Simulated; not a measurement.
Records of electronic-structure calculations.

```json
{"subject": "Phonon-limited resistivity of YSn3 (Pm-3m)", "lattice_ang": [[4.6495, 0.0, 0.0], [0.0, 4.6495, -0.0], [-0.0, -0.0, 4.6495]], "atoms": [["Y", 1.0, 0.0, 0.0], ["Sn", 0.0, 0.5, 0.5], ["Sn", 0.5, 1.0, 0.5], ["Sn", 0.5, 0.5, 0.0]], "method": "DFT PBEsol, scalar-relativistic, plane waves, PAW", "program": "unnamed code", "settings_of_one_run": "cutoff 420 eV, 6×6×6 k-mesh, Methfessel-Paxton occupations, smearing width 0.2 eV, 8×8×8 scattering mesh, 2×2×2 q-mesh", "cost": "6 runs, 5.5 min in all on 8 threads of Arm Neoverse V2, shared host (the runs of this entry)", "notes": "In the run quoted no mode is imaginary at the wavevectors of the 2×2×2 mesh; wavevectors off that mesh are interpolated. Only scattering by harmonic phonons counts; impurities, grain boundaries and thermal expansion are left out.", "results": {"run": "PBEsol, q 2×2×2, k 6×6×6, scattering 8×8×8", "coupling_constant_lambda": "0.906", "log_mean_phonon_energy_omega_log": "8.37 meV", "states_at_the_fermi_level": "1.02 states/eV/spin/cell", "resistivity_at_300_k": "23.2 μΩ cm", "drude_plasma_energy": "7.03 eV", "resistivity_times_mean_free_path": "10.2 × 10⁻¹⁶ Ω m²", "hall_coefficient_at_300_k": "3.0 × 10⁻¹¹ m³/C", "change_between_its_two_finest_scattering_meshes": "λ 17 %, resistivity at 300 K 4 %", "time_of_that_run": "2.2 min"}}
```

[Logs are printed without paths, hosts, clocks, repeated set-up lines and the standing remarks that a program may print on its own settings, such as how far it seeks lower states.]

[Hosts, paths, dates, database ids (printed as entryN), source tags and the programs' standing remarks are cut or masked in the printed files.]
